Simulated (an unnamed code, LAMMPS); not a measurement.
## A ladder of settings on glassy 85GeO2-7MgO-7K2O (mol %) (79 atoms)

Aim: see how far forces, energy, pressure and gap of glassy 85GeO2-7MgO-7K2O (mol %) (79 atoms) move when the settings change, and what each change costs. A setting counts as converged where the r.m.s. difference of forces stays under 1 % of the r.m.s. force.

Main program and level: unnamed code; Kohn-Sham DFT, PBE, PAW (set soft_2), plane waves.

Report form: the programs' logs are mostly left out.

**1. Starting point**

The cell holds 79 atoms: 23 Ge, 2 Mg, 4 K and 50 O. Cell: a = 10.840 Å, b = 10.840 Å, c = 10.840 Å, α = 90.0°, β = 90.0°, γ = 90.0°. 79 atoms (23 Ge, 2 Mg, 4 K, 50 O) placed at random at 3.57 g/cm³, melted at 4000 K for 10 ps at fixed volume with the Morse and Coulomb pair potential with partial charges (Pedone, Malavasi, Menziani, Cormack and Segre, J. Phys. Chem. B 110, 11780 (2006)). Quenched from 4000 K to 300 K at 20 K/ps and fixed volume, held 10 ps at zero pressure.

Limits known from the start: The quench rate of 20 K/ps is orders of magnitude faster than experiment, which tends to freeze in extra defects. The network of bonds at the start is that of the classical potential that made the cell, and needn't be the one that DFT or experiment would give. Only the Γ point is sampled in the main run, in a cell whose shortest periodic width is 11 Å.

**2. The classical run that made the cell**

A classical potential makes the cell, at a small fraction of what the same run would cost in DFT.

This step: classical MD, Morse and Coulomb pair potential with partial charges (Pedone, Malavasi, Menziani, Cormack and Segre, J. Phys. Chem. B 110, 11780 (2006)) (LAMMPS 22 Jul 2025 - Update 4).

in.lmp reads:

```
# melt-quench of Ge23Mg2K4O50
units metal
atom_style charge
boundary p p p
region box block 0 10.7562 0 10.7562 0 10.7562
create_box 4 box
mass 1 72.6300   # Ge
mass 2 24.3050   # Mg
mass 3 39.0983   # K
mass 4 15.9990   # O
create_atoms 1 random 23 776261 NULL overlap 1.5 maxtry 2000
create_atoms 2 random 2 776268 NULL overlap 1.5 maxtry 2000
create_atoms 3 random 4 776275 NULL overlap 1.5 maxtry 2000
create_atoms 4 random 50 776282 NULL overlap 1.5 maxtry 2000
pair_style hybrid/overlay pedone 5.5 coul/long 8.0
pair_coeff * * coul/long
pair_coeff 1 4 pedone 0.158118 2.294230 2.261313 5   # Ge-O
pair_coeff 2 4 pedone 0.038908 2.281000 2.586153 5   # Mg-O
pair_coeff 3 4 pedone 0.011612 2.062605 3.305308 5   # K-O
pair_coeff 4 4 pedone 0.042395 1.379316 3.618701 22   # O-O
set type 1 charge 2.4
set type 2 charge 1.2
set type 3 charge 0.6
set type 4 charge -1.2
kspace_style pppm 1.0e-4
neigh_modify delay 0 every 1 check yes
thermo_style custom step time temp pe press density
thermo_modify norm yes
timestep 0.002
thermo 100
min_style cg
minimize 1e-4 1e-4 200 2000
reset_timestep 0
velocity all create 4000 776262 mom yes dist gaussian
# [... 11 lines left out ...]
fix md all nvt temp 4000 300 0.2
run 92500 post no
unfix md
thermo 1666
fix md all npt temp 300 300 0.2 iso 0 0 2
run 5000 post no
unfix md
write_dump all custom glass.dump id type xs ys zs modify sort id
```

Run with:

```bash
> lmp -in in.lmp -log none -nocite
```

**3. Plane-wave single point**

This run is the reference for what follows, at a cutoff of 420 eV.

input.yaml reads:

```yaml
crystal:
  lattice:
    - [10.83984, 0.0, 0.0]
    - [0.0, 10.83984, 0.0]
    - [0.0, 0.0, 10.83984]
  atoms:
    - { symbol: Ge, position: [0.45206, 0.11184, 0.68042] }
    - { symbol: Ge, position: [0.4625, 0.22207, 0.38622] }
    - { symbol: Ge, position: [0.80931, 0.26251, 0.10243] }
    - { symbol: Ge, position: [0.15418, 0.02399, 0.67973] }
    - { symbol: Ge, position: [0.66883, 0.94962, 0.80933] }
    - { symbol: Ge, position: [0.2332, 0.40146, 0.70677] }
    - { symbol: Ge, position: [0.20465, 0.06729, 0.1058] }
    - { symbol: Ge, position: [0.31578, 0.66429, 0.02189] }
[... 67 atom lines left out ...]
    - { symbol: O, position: [0.91323, 0.56664, 0.97058] }
    - { symbol: O, position: [0.19331, 0.73808, 0.94951] }
    - { symbol: O, position: [0.37518, 0.64042, 0.42011] }
    - { symbol: O, position: [0.56327, 0.44292, 0.89096] }
kpoints:
  mp_grid: { grid: [1, 1, 1] }
hamiltonian:
  xc: pbe
scf:
  occupations: { method: fermi_dirac, width: 0.05 }
output:
  forces: true
  stress: true
  populations: true
  dos:
    method: { smearing: { sigma: 0.15 } }
    de: 0.1
    projected: { site_lists: { Ge: [Ge], K: [K], Mg: [Mg], O: [O] } }
  eigenvalues: true
  write_density: true
  write_potential: true
  volumetric_format: npy
  elf: true
```

Run with:

```bash
> dft run input.yaml --threads 4 --pin off --max-ram 8192MiB --backend cpu --events-out ev --progress --plain --runs-dir out
```

Elapsed: 29 s, on 4 threads of Arm Neoverse V1, shared host; peak memory 1.8 GiB; 1.8 min of CPU time.

The program notes that the exchange-correlation potential is rough where the density is thin.

The run gave:

| Quantity | Value |
| --- | --- |
| free energy | -137150.1424 eV |
| free energy per atom | -1736.0778 eV/atom |
| SCF cycles | 9 |
| pressure | 6.165 GPa |
| r.m.s. force component | 1.269 eV/Å |
| longest force | 5.988 eV/Å |
| Fermi energy | 4.63 eV |
| gap (highest filled to lowest empty level) | 1.244 eV |
| spilling of the projection | 0.005286 |

The r.m.s. force component of 1.3 eV/Å and the pressure of 6.2 GPa set the scale for the differences below.

**4. Charge +1 (smearing 0.025 eV, spin polarised)**

One electron is taken out with the atoms held, which probes the frontier levels; spin is allowed. Besides, the occupations change to fermi-dirac smearing of 0.025 eV.

input.yaml, the sections that differ from step 3:

```yaml
total_charge: 1
scf:
  occupations: { method: fermi_dirac, width: 0.025 }
output:
  forces: true
  stress: true
  populations: true
  dos:
    method: { smearing: { sigma: 0.1 } }
    de: 0.1
    projected: { site_lists: { Ge: [Ge], K: [K], Mg: [Mg], O: [O] } }
  eigenvalues: true
  write_density: true
  write_potential: true
  volumetric_format: npy
magnetization:
  spin_polarized: true
# crystal, kpoints, hamiltonian: as in step 3
```

Run time: 98 s. Hardware: 4 threads; peak memory 2.9 GiB.

The program notes that spin was on with no starting moments and the stability of the SCF solution was not settled.

Keys that differ from the reference: magnetization.spin_polarized = true, scf.occupations.width = 0.025 and total_charge = 1.

Forces differ from the reference by 242 meV/Å r.m.s., 19 % of their size. It took 98 s and 32 cycles; the reference's time can't be set against it, since the two runs asked for unlike analyses. The charged cell sits on a uniform background, and 3 levels, counted over both spins, are partly filled, with a moment of 0.98 μB; smearing, self-interaction or a start without moments can each leave the charge so.

Numbers from this run:

| Property | Result |
| --- | --- |
| free energy | -137153.7619 eV |
| free energy per atom | -1736.1236 eV/atom |
| SCF cycles | 32 |
| pressure | 6.39 GPa |
| r.m.s. force component | 1.239 eV/Å |
| longest force | 5.933 eV/Å |
| Fermi energy | 3.334 eV |
| levels partly filled by over 2 per cent | 3 |
| total moment | 0.985 μB |
| absolute moment | 1.08 μB |
| spilling of the projection | 0.005202 |

Length of the force by element and coordination:

```
element  coordination  atoms  mean length of the force (eV/Å)  spread  least   most
     Ge           all     23                             2.34    1.07  0.658   5.93
     Ge             4     21                             2.41    1.09  0.658   5.93
     Ge             5      2                             1.68   0.501   1.17   2.18
      K           all      4                            0.306   0.122  0.157  0.497
     Mg           all      2                             0.97  0.0907  0.879   1.06
     Mg             3      1                            0.879       0  0.879  0.879
     Mg             4      1                             1.06       0   1.06   1.06
      O           all     50                             1.88   0.797  0.677   4.41
      O             2     34                             1.84   0.844  0.677   4.41
      O             3     15                             1.96   0.694   1.01   3.45
      O             4      1                             2.22       0   2.22   2.22
```

Löwdin charges by element and coordination (they lack the spilled electrons, 0.045 e an atom on average):

```
element  coordination  atoms  mean charge (e)  spread   least    most
     Ge           all     23             1.62  0.0387    1.52    1.68
     Ge             4     21             1.62   0.039    1.52    1.68
     Ge             5      2             1.59  0.0095    1.58    1.60
      K           all      4            0.876  0.0088   0.863   0.887
     Mg           all      2             1.64  0.0062    1.63    1.65
     Mg             3      1             1.65       0    1.65    1.65
     Mg             4      1             1.63       0    1.63    1.63
      O           all     50           -0.791  0.0683   -1.02  -0.688
      O             2     34           -0.766  0.0357  -0.915  -0.688
      O             3     15           -0.847  0.0906   -1.02  -0.757
      O             4      1           -0.791       0  -0.791  -0.791
```

Magnetic moments by element and coordination:

```
element  coordination  atoms  mean moment (μB)  spread    least     most
     Ge           all     23           -1.0e-4  2.0e-4  -8.0e-4   1.0e-4
     Ge             4     21                 0  1.0e-4  -3.0e-4   1.0e-4
     Ge             5      2           -5.0e-4  3.0e-4  -8.0e-4  -3.0e-4
      K           all      4                 0       0        0   1.0e-4
     Mg           all      2           -3.0e-4  2.0e-4  -4.0e-4  -1.0e-4
     Mg             3      1           -4.0e-4       0  -4.0e-4  -4.0e-4
     Mg             4      1           -1.0e-4       0  -1.0e-4  -1.0e-4
      O           all     50            0.0157  0.0327        0    0.142
      O             2     34            0.0156  0.0326        0    0.142
      O             3     15            0.0169  0.0339        0    0.134
      O             4      1            2.0e-4       0   2.0e-4   2.0e-4
```

Density of states as counts of states in windows of 1 eV (from the Fermi level), total and the larger projections:

```
from (eV)  to (eV)  total up  total down   O p  Ge p  Ge s   O s   K p
      -18      -17      14.0        13.7   0.3   4.3   1.3  20.3   0.0
      -17      -16      16.9        16.0   0.3   5.0   0.5  25.5   0.0
      -16      -15       2.1         3.4   0.0   0.7   0.0   4.5   0.0
      -15      -13       0.0         0.0   0.0   0.0   0.0   0.0   0.0
      -13      -12       7.7         7.7   0.1   0.0   0.0   0.0  15.2
      -12      -11       4.3         4.3   0.1   0.0   0.0   0.0   8.5
      -11      -10       1.8         1.8   2.1   0.1   1.2   0.2   0.0
      -10       -9       4.1         4.0   4.7   0.3   2.5   0.5   0.0
       -9       -8       5.1         5.1   6.0   0.7   2.6   0.7   0.0
       -8       -7       6.2         6.2   7.7   1.3   2.4   0.8   0.0
       -7       -6       5.7         5.7   7.7   1.8   1.2   0.5   0.0
       -6       -5      13.9        13.8  20.5   6.3   0.3   0.3   0.0
       -5       -4       7.8         7.7  11.8   3.0   0.2   0.3   0.0
       -4       -3      17.2        17.1  27.9   3.6   0.4   1.7   0.0
       -3       -2      26.2        25.9  46.7   2.7   0.2   1.3   0.0
       -2       -1      34.0        33.5  64.2   1.4   0.1   0.6   0.0
       -1        0      27.9        28.1  54.2   0.6   0.1   0.3   0.0
        0        1       0.0         1.1   1.1   0.0   0.0   0.0   0.0
        1        2       0.6         0.6   0.1   0.1   0.5   0.3   0.0
        2        3       0.4         0.4   0.1   0.1   0.4   0.2   0.0
        3        4       3.0         3.0   1.1   1.2   2.3   1.0   0.0
        4        5       5.3         5.3   1.9   1.6   3.6   1.5   0.0
```

Between -26 and -18 eV lie 264 more states.

The levels nearest the highest filled one (over half full), pooled over k-points and spins:

```
level less the highest filled one (eV)  occupation
                                -0.140       0.999
                                -0.134       0.998
                               -0.0997       0.994
                               -0.0945       0.992
                               -0.0335        0.92
                                     0        0.75
                                0.0433       0.347
                                  2.02           0
                                  2.02           0
                                  3.33           0
                                  3.33           0
                                  3.46           0
```

Spin density in the ab plane at fractional z = 0.369, with atoms of Ge and Mg and O within 0.2 Å of it.

Ten even steps from '0' (0.00 e/Å³) to '9' (0.12 e/Å³), each cell a mean:
```
000000000000000000000000000000
000000000000000000000000000000
000000000000000000000000000000
000000000000000000000000000000
000000000000000000000000000000
000000000000000000000000000000
000000000000000000000000000000
000000000000000000000000000000
000000000000000000000000000000
000000000000000000000000000000
000000000000000000000000000000
000000000000000000000000000000
000299100000000000000000000000
000165000000000000000000000000
000000000000000220000000000000
000000000000000330000000000000
000000000000000000000000000000
000000000200000000000000000000
000000001310000000000000000000
000000000000000000000000000000
000000000000000000000000000000
000000000000000000000000000000
000000000000000000000000000000
000000000000000000000000000000
```
Columns run along a (10.8 Å), rows up along b (10.8 Å). Atoms in or near the plane, at fractional coordinates: Ge at (0.46, 0.22), Ge at (0.10, 0.94), Ge at (0.90, 0.15), Mg at (0.07, 0.62), O at (0.03, 0.24), O at (0.30, 0.24), O at (0.17, 0.46), O at (0.53, 0.36), O at (0.16, 0.80), O at (0.94, 0.00).

Valence density in the ab plane at fractional z = 0.369, with atoms of Ge and Mg and O within 0.2 Å of it. It is the smooth field of the valence electrons, not physical close to the nuclei.

Ten steps, logarithmic in the rise over the least value, from '0' (0 e/Å³) to '9' (25 e/Å³), each cell a mean:
```
347852000011100000000000013565
248962000133310000000000001232
124532101245420000000000000000
012455311234310000000000000000
002577533432100000000000000000
002465436752100000000000000000
001222225642100000000000000000
034210012334310000000000000000
389610001245421000000000000000
378610000123310000001222100000
023211100011110000001333100000
001345310000121000001222100000
001467521000011110000111000000
001356420000012332100000000000
001233210000024664200000000000
011244211110124665200000000000
333345323331123443100000000001
565322246653367421000000111113
665311136653499620000000123334
443100023432366420000000148963
111000001110123321000000159962
100000000000012321000000024432
211100000000011221000000012443
322321000000000100000000013665
```
Columns run along a (10.8 Å), rows up along b (10.8 Å). Atoms in or near the plane, at fractional coordinates: Ge at (0.46, 0.22), Ge at (0.10, 0.94), Ge at (0.90, 0.15), Mg at (0.07, 0.62), O at (0.03, 0.24), O at (0.30, 0.24), O at (0.17, 0.46), O at (0.53, 0.36), O at (0.16, 0.80), O at (0.94, 0.00).

**5. Cutoff 200 eV**

A lower cutoff means fewer plane waves; the question is what that does to the forces. It goes from 420 to 200 eV.

input.yaml, the sections that differ from step 4:

```yaml
scf:
  occupations: { method: fermi_dirac, width: 0.05 }
output:
  forces: true
  stress: true
  populations: true
  dos:
    method: { smearing: { sigma: 0.1 } }
    de: 0.1
    projected: { site_lists: { Ge: [Ge], K: [K], Mg: [Mg], O: [O] } }
  eigenvalues: true
basis:
  ecutwfc: "200 eV"
# crystal, kpoints, hamiltonian: as in step 4
# total_charge: removed
# magnetization: removed
```

Wall time 13 s (4 threads); peak memory 0.84 GiB; 48 s of CPU time.

The program notes that the cutoff lies under the one recommended for these potentials.

Forces differ from the reference by 322 meV/Å r.m.s., 25 % of their size, far over a tolerance of 1 %; the energy by +6738 meV/atom, the pressure by +0.36 GPa and the gap by -0.45 eV. The setting is coarser than the default on purpose.

**6. Support functions low**

With localised support functions most steps grow linearly with size, though the diagonalisation grows faster unless the density matrix is cut; this run measures error and cost at this size.

This step: Kohn-Sham DFT, PBE, PAW (set soft_2), localised support functions (low) (unnamed code).

input.yaml, as its differences from that of step 5:

```diff
@@ -13,2 +13,4 @@
   occupations: { method: fermi_dirac, width: 0.05 }
+  eigensolver: { kind: { support_functions: { accuracy: low } } }
+  max_iter: 150
 output:
@@ -22,3 +24 @@
   eigenvalues: true
-basis:
-  ecutwfc: "200 eV"
```

Run time: 2.2 min. Hardware: 4 threads; peak memory 2.9 GiB.

The program notes that the band table was not solved further than the SCF left it and it switched symmetry off.

Keys that differ from the reference: support_functions.accuracy = "low" and scf.max_iter = 150.

Forces differ from the reference by 5.1 meV/Å r.m.s., 0.40 % of their size, within a tolerance of 1 %; the energy by -7.6 meV/atom and the pressure by -0.083 GPa. It took 2.2 min and 12 cycles; the reference's time can't be set against it, since the two runs asked for unlike analyses.

**7. Accuracy high**

The program's preset is set to high. The cutoff stays at 420 eV, so this doesn't test the plane-wave basis.

This step: Kohn-Sham DFT, PBE, PAW (set soft_2), plane waves (unnamed code).

input.yaml, as its differences from that of step 6:

```diff
@@ -13,4 +13,2 @@
   occupations: { method: fermi_dirac, width: 0.05 }
-  eigensolver: { kind: { support_functions: { accuracy: low } } }
-  max_iter: 150
 output:
@@ -24 +22,2 @@
   eigenvalues: true
+accuracy: high
```

Wall time 32 s (4 threads); peak memory 2 GiB; 2 min of CPU time.

Forces differ from the reference by 0.018 meV/Å r.m.s., 0.0014 % of their size, well within a tolerance of 1 %.

**8. K-mesh 2×2×2**

Large cells are often run on few k-points; this run checks whether the reference had enough.

input.yaml, the sections that differ from step 7:

```yaml
kpoints:
  mp_grid: { grid: [2, 2, 2] }
output:
  forces: true
  stress: true
  populations: intrinsic
  dos:
    method: { smearing: { sigma: 0.1 } }
    de: 0.1
    projected: { site_lists: { Ge: [Ge], K: [K], Mg: [Mg], O: [O] } }
  eigenvalues: true
# crystal, hamiltonian, scf: as in step 7
# accuracy: removed
```

Elapsed: 3.9 min, on 4 threads; peak memory 6 GiB; 16 min of CPU time.

The program notes that it cut back its work space to fit the memory limit.

Forces differ from the reference by 10 meV/Å r.m.s., 0.80 % of their size, within a tolerance of 1 %; the energy by -2.7 meV/atom and the gap by -0.0065 eV. It took 3.9 min and 9 cycles; the reference's time can't be set against it, since the two runs asked for unlike analyses.

**9. RPW86 exchange with PBE correlation+rVV10**

The model changes to rPW86 exchange with PBE correlation+rVV10: the semilocal functional is swapped along with the treatment of dispersion, so the differences belong to both.

This step: Kohn-Sham DFT, rPW86 exchange with PBE correlation+rVV10, PAW (set soft_2), plane waves (unnamed code).

input.yaml, as its differences from that of step 8:

```diff
@@ -8,5 +8,6 @@
 kpoints:
-  mp_grid: { grid: [2, 2, 2] }
+  mp_grid: { grid: [1, 1, 1] }
 hamiltonian:
-  xc: pbe
+  xc: { exchange: rpw86, correlation: pbe }
+  dispersion: rvv10
 scf:
```

Elapsed: 45 s, on 4 threads; peak memory 2.3 GiB; 2.9 min of CPU time.

Keys that differ from the reference: hamiltonian.dispersion = "rvv10", hamiltonian.xc removed, hamiltonian.xc.correlation = "pbe" and hamiltonian.xc.exchange = "rpw86".

Forces differ from the reference by 114 meV/Å r.m.s., 9.0 % of their size; the pressure by +0.96 GPa and the gap by -0.13 eV. It took 45 s and 11 cycles; the reference's time can't be set against it, since the two runs asked for unlike analyses.

[end of part 1 of 3]

[Logs are printed without paths, hosts, clocks, repeated set-up lines and the standing remarks that a program may print on its own settings, such as how far it seeks lower states.]

[Hosts, paths, dates, database ids (printed as entryN), source tags and the programs' standing remarks are cut or masked in the printed files.]
